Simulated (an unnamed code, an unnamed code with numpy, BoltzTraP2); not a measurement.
# SnS: Seebeck coefficient, 600 K against p-type doping, fitted and tested on a withheld row

System: SnS, 4 Sn and 4 S in the cell, space group Pnma. Cell as run: a = 11.200, b = 3.987, c = 4.334 Å, angles 90.0, 90.0, 90.0°, 8 atoms. From the study “Carriers in SnS”.

Method: DFT PBEsol, scalar-relativistic, plane waves, PAW (unnamed code). Settings shared by all rows: cutoff 420 eV, Gaussian occupations. Semilocal functionals usually give gaps that are too small, and light masses that are too light along with them. Spin–orbit coupling is left out, which can shift and split bands of the heavier elements. The cell is held at the given size, where this functional leaves a pressure of -1.1 GPa; gaps, masses and elastic constants belong to that cell.

Boltzmann transport in rigid bands with a constant relaxation time, without phonon drag. Mean of the diagonal.

Results; the value marked ? is withheld:

```
p-type doping (cm⁻³)  Seebeck coefficient, 600 K (μV/K)
            1.000e17                              247.7
            1.000e18                              621.7
            3.000e18                              538.7
            1.000e19                                  ?
            3.000e19                              343.9
            1.000e20                              244.8
            3.000e20                              158.6
            1.000e21                               76.0
```

Fit the rows given and predict the Seebeck coefficient, 600 K at p-type doping = 1.000e19 cm⁻³.

**Law.** For a non-degenerate semiconductor the Seebeck coefficient moves by (k/e) ln 10 = 198 μV/K for each decade of carriers, a straight line in log10 n. Only rows with |S| over 200 μV/K (a picked bound, near the onset of degeneracy) and past any maximum of |S| are used. In symbols, S = c0 + c1 log10 n, with Seebeck coefficient, 600 K in μV/K.

**Fit.** Least squares on 3 rows: the means are 19.318 for log10 n and 375.8 for the value; the sums about the means are Sxx = 1.19769 and Sxy = -231.413. So c1 = Sxy/Sxx = -193.217 and c0 = 375.8 − c1 × 19.318 = 4108.36.

```
p-type doping (cm⁻³)  log10 n  computed     fit  computed − fit
            3.000e18   18.477     538.7  538.29            0.41
            3.000e19   19.477     343.9  345.07           -1.17
            1.000e20       20     244.8  244.02            0.78
```

The slope is -193 μV/K a decade, 97 % of the non-degenerate 198.

**Prediction.** At p-type doping = 1.000e19 cm⁻³, log10 n = 19, so the law predicts 437.24 μV/K. The computed value is 436.8 μV/K, 0.44 below the prediction (0.1 % of it). The row lies between fitted rows, so this is an interpolation.

Wall times in the study that this comes from, which may hold more runs than are used here (unnamed code, PBEsol, SnS, 8 atoms, cutoff 420 eV), all on 4 threads of Arm Neoverse N1, shared host:

| run | k-mesh | dense mesh | runs | wall time |
| --- | --- | --- | --- | --- |
| SCF | 2×4×4 | – | 1 | 6.2 s |
| relaxation of atoms | 4×8×6 | – | 1 | 1.7 min |
| SCF, dense-mesh levels and bands, from a saved state | 4×8×6 | 6×12×12 | 1 | 69 s |
| SCF and states at listed k-points, from a saved state | 4×8×6 | – | 3 | 31 to 75 s each |

[Launcher and loader lines and one remark on files are left out of these logs.]

[Logs are printed without paths, hosts, clocks, repeated set-up lines and the standing remarks that a program may print on its own settings, such as how far it seeks lower states.]

[Hosts, paths, dates, database ids (printed as entryN), source tags and the programs' standing remarks are cut or masked in the printed files.]
